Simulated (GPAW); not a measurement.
# Optical spectrum of SrPb2N2, level by level, part 2 of 2

How far do the settings move the optical read-outs of SrPb2N2?

GPAW 26.7.0; DFT, PBE, plane-wave PAW (GPAW data sets), scalar-relativistic, RPA, optical limit.

So far, electronic dielectric constant ε∞, mean over x, y and z (by symmetry where fewer were run): step 4 (dielectric function, RPA) 10.7.

## (8) Local-field cutoff, 130 eV

The size of the dielectric matrix is changed.

Contents of df.py:

```python
from gpaw.response.df import DielectricFunction

df = DielectricFunction('full.gpw', frequencies={'type': 'nonlinear', 'domega0': 0.03, 'omega2': 8},
                        ecut=130,
                        eta=0.15,
                        nbands=59,
                        txt='df.txt')
for direction in ['z']:
    df.get_dielectric_function(xc='RPA', direction=direction, filename=f'df_{direction}.csv')
```

Started as:

```console
OMP_NUM_THREADS=1 python df.py
```

Numbers of over 12 decimals in the logs are rounded to 6 here.

The log of the run:

```text
Using integrator: PointIntegrator
NonLinearFrequencyDescriptor(from 0.000 to 58.017 eV, 484 points)
Nonperiodic BCs:  [False False False]
Using integrator: PointIntegrator
NonLinearFrequencyDescriptor(from 0.000 to 58.017 eV, 484 points)
Nonperiodic BCs:  [False False False]

Calculating chi0 body with:
    Ground state adapter containing:
    Number of spins: 1
    Number of kpoints: 864
    Number of irreducible kpoints: 100
    Number of completely occupied states: 24
    Number of partially occupied states: 24

    Linear response parametrization:
    q_c: [0.0, 0.0, 0.0]
[...]
Calculating chi0 optical extensions with:
    Ground state adapter containing:
    Number of spins: 1
    Number of kpoints: 864
    Number of irreducible kpoints: 100
    Number of completely occupied states: 24
    Number of partially occupied states: 24

    Linear response parametrization:
    Number of frequency points: 484
    Planewave cutoff: 130.0
    Number of bands: 59
    Number of planewaves: 371
    Broadening (eta): 0.15
Integrating chi0 head and wings.

Symmetries of q_c:
    Direct symmetries (Uq -> q): 12
    Indirect symmetries (TUq -> q): 0
In total 12 allowed symmetries.

100 groups of equivalent kpoints. 88.425926% reduction.

Integral kind: spectral function wings
```

Wall time 1.8 min (1 thread of Intel Xeon Platinum 8488C (Sapphire Rapids), shared host); peak memory 3.3 GiB.

This step gave:

- electronic dielectric constant ε∞ along z: 12.06

The Im ε has structure finer than the step of the table below, so its rows give means over 0.5 eV, whole bins alone (the curve runs from 0 to 15.0 eV). Peaks (eV: height): base run 0.30: 4.76, 1.01: 2.69, 3.02: 6.81, 4.75: 9.31, 8.70: 3.89; local-field cutoff, 130 eV 0.30: 4.74, 1.01: 2.65, 3.02: 6.77, 4.75: 9.27, 8.70: 3.92.

The runs together. Im ε against photon energy; means over each step:

| photon energy (eV) | base run | local-field cutoff, 130 eV |
| --- | --- | --- |
| 0.5 | 2.52 | 2.51 |
| 1.0 | 2.15 | 2.12 |
| 1.5 | 1.70 | 1.67 |
| 2.0 | 3.73 | 3.67 |
| 2.5 | 4.75 | 4.70 |
| 3.0 | 6.05 | 6.01 |
| 3.5 | 5.02 | 5.00 |
| 4.0 | 5.58 | 5.54 |
| 4.5 | 8.14 | 8.09 |
| 5.0 | 8.03 | 8.05 |
| 5.5 | 5.46 | 5.47 |
| 6.0 | 4.11 | 4.11 |
| 6.5 | 4.04 | 4.04 |
| 7.0 | 3.60 | 3.60 |
| 7.5 | 2.96 | 2.95 |
| 8.0 | 2.97 | 2.95 |
| 8.5 | 3.57 | 3.57 |
| 9.0 | 3.33 | 3.35 |
| 9.5 | 3.23 | 3.25 |
| 10.0 | 2.65 | 2.66 |
| 10.5 | 1.85 | 1.86 |
| 11.0 | 1.54 | 1.54 |
| 11.5 | 1.28 | 1.28 |
| 12.0 | 1.02 | 1.02 |
| 12.5 | 0.826 | 0.834 |
| 13.0 | 0.629 | 0.631 |
| 13.5 | 0.627 | 0.624 |
| 14.0 | 0.678 | 0.678 |
| 14.5 | 0.644 | 0.649 |

ε∞ along z stays at 12.1, at about the same cost with the bands' step included (this step alone took 1.8 min, against 56 s). The two runs hold different numbers of directions, so their times don't compare closely.

## (9) Bootstrap kernel with scissors of 0.5 eV

The bootstrap kernel takes its long-range strength from the dielectric function itself, with no typed parameter.

This step: DFT, PBE, plane-wave PAW (GPAW data sets), scalar-relativistic, linear-response TDDFT with the bootstrap kernel, optical limit (GPAW 26.7.0).

Contents of df.py:

```python
from gpaw.response.df import DielectricFunction

df = DielectricFunction('full.gpw', frequencies={'type': 'nonlinear', 'domega0': 0.03, 'omega2': 8},
                        ecut=80,
                        eta=0.15,
                        nbands=59,
                        eshift=0.5,
                        txt='df.txt')
for direction in ['x']:
    df.get_dielectric_function(xc='Bootstrap', direction=direction, filename=f'df_{direction}.csv')
```

Started as:

```console
OMP_NUM_THREADS=1 python df.py
```

The log of the run:

```text
Using integrator: PointIntegrator
NonLinearFrequencyDescriptor(from 0.000 to 58.017 eV, 484 points)
Nonperiodic BCs:  [False False False]
Using integrator: PointIntegrator
NonLinearFrequencyDescriptor(from 0.000 to 58.017 eV, 484 points)
Nonperiodic BCs:  [False False False]

Calculating chi0 body with:
    Ground state adapter containing:
    Number of spins: 1
    Number of kpoints: 864
    Number of irreducible kpoints: 100
    Number of completely occupied states: 24
    Number of partially occupied states: 24

    Linear response parametrization:
    q_c: [0.0, 0.0, 0.0]
[...]
Calculating chi0 optical extensions with:
    Ground state adapter containing:
    Number of spins: 1
    Number of kpoints: 864
    Number of irreducible kpoints: 100
    Number of completely occupied states: 24
    Number of partially occupied states: 24

    Linear response parametrization:
    Number of frequency points: 484
    Planewave cutoff: 80.0
    Number of bands: 59
    Number of planewaves: 187
    Broadening (eta): 0.15
Integrating chi0 head and wings.

Symmetries of q_c:
    Direct symmetries (Uq -> q): 12
    Indirect symmetries (TUq -> q): 0
In total 12 allowed symmetries.

100 groups of equivalent kpoints. 88.425926% reduction.

Integral kind: spectral function wings
```

Run time: 67 s. Hardware: 1 thread; peak memory 1.1 GiB.

This step gave:

```
electronic dielectric constant ε∞ along x : 9.794
```

The runs together. Table of Im ε by photon energy; read off at these points:

| photon energy (eV) | base run | bootstrap kernel with scissors of 0.5 eV |
| --- | --- | --- |
| 0.00 | 0 | 0 |
| 0.50 | 0.170 | 0.106 |
| 1.00 | 0.805 | 0.277 |
| 1.50 | 1.66 | 1.07 |
| 2.00 | 4.44 | 2.18 |
| 2.50 | 6.08 | 5.83 |
| 3.00 | 9.87 | 8.12 |
| 3.50 | 12.5 | 12.0 |
| 3.64 | 13.1 | 11.0 |
| 4.00 | 12.6 | 14.9 |
| 4.07 | 12.3 | 15.1 |
| 4.50 | 12.0 | 13.3 |
| 5.00 | 9.75 | 11.9 |
| 5.50 | 6.09 | 9.09 |
| 6.00 | 7.22 | 5.77 |
| 6.50 | 5.17 | 6.86 |
| 7.00 | 4.33 | 4.76 |
| 7.50 | 2.93 | 4.06 |
| 8.00 | 2.44 | 2.74 |
| 8.50 | 2.02 | 2.32 |
| 9.00 | 1.95 | 1.93 |
| 9.50 | 1.95 | 1.88 |
| 10.00 | 1.77 | 1.88 |
| 10.50 | 1.37 | 1.71 |
| 11.00 | 1.03 | 1.32 |
| 11.50 | 0.989 | 1.00 |
| 12.00 | 0.887 | 0.963 |
| 12.50 | 0.775 | 0.868 |
| 13.00 | 0.765 | 0.761 |
| 13.50 | 0.706 | 0.756 |
| 14.00 | 0.707 | 0.699 |
| 14.50 | 0.668 | 0.699 |

ε∞ along x goes from 10.1 to 9.79, at about the same cost with the bands' step included (this step alone took 67 s, against 56 s). Kernel and scissors change together here, so their effects are mixed. The two runs hold different numbers of directions, so their times don't compare closely.

## (10) The ladder

Missteps, static runs and runs along another axis are left out of this table.

Times include the step that made the bands; memory is that of the last step alone.

Times are for 1 thread of Intel Xeon Platinum 8488C (Sapphire Rapids), shared host. The series side by side:

| no. | run | electronic dielectric constant ε∞ along x | time | memory (GiB) |
| --- | --- | --- | --- | --- |
| 1 | dielectric function, RPA | 10.05 | 5.4 min | 1.1 |
| 2 | ALDA kernel | 10.72 | 5.6 min | 2.3 |
| 3 | broadening, 0.5 eV | 9.841 | 5.5 min | 1.0 |
| 4 | bootstrap kernel with scissors of 0.5 eV | 9.794 | 5.5 min | 1.1 |

## (11) What came out

```
electronic dielectric constant ε∞, mean over x, y and z (by symmetry where fewer were run) (RPA) : 10.7
```

**Reading.** ε∞, missteps apart, moves most in “ALDA kernel, E ∥ x” (+7 %), “bootstrap kernel with scissors of 0.5 eV, E ∥ x” (-3 %) and “broadening, 0.5 eV, E ∥ x” (-2 %). It changes by under 1 % in “local-field cutoff, 130 eV, E ∥ z”. On the mesh the gap is 0.31 eV and the least direct gap 0.31 eV. Across the runs of step 10 the electronic dielectric constant ε∞ along x runs from 9.79 (bootstrap kernel with scissors of 0.5 eV) to 10.7 (ALDA kernel). In the base spectrum excitons and phonon-assisted transitions are missing; PBE gaps are as a rule too small, which pulls the onset down and ε∞ up, while the missing spin-orbit coupling works the other way with such heavy atoms. Long-range and bootstrap kernels model the attraction of electron and hole only roughly. Spin-orbit coupling is left out although heavy atoms are present. In the base run the sum runs over mesh points 0.17 Å⁻¹ apart with no interpolation, so peaks are partly noise of the mesh; over so small a direct gap single mesh points weigh heavily, so ε∞, n and their changes from run to run can be far off.

[Machine, clock and banner lines and Python warnings are left out of the logs.]

[Logs are printed without paths, hosts, clocks, repeated set-up lines and the standing remarks that a program may print on its own settings, such as how far it seeks lower states.]

[Hosts, paths, dates, database ids (printed as entryN), source tags and the programs' standing remarks are cut or masked in the printed files.]
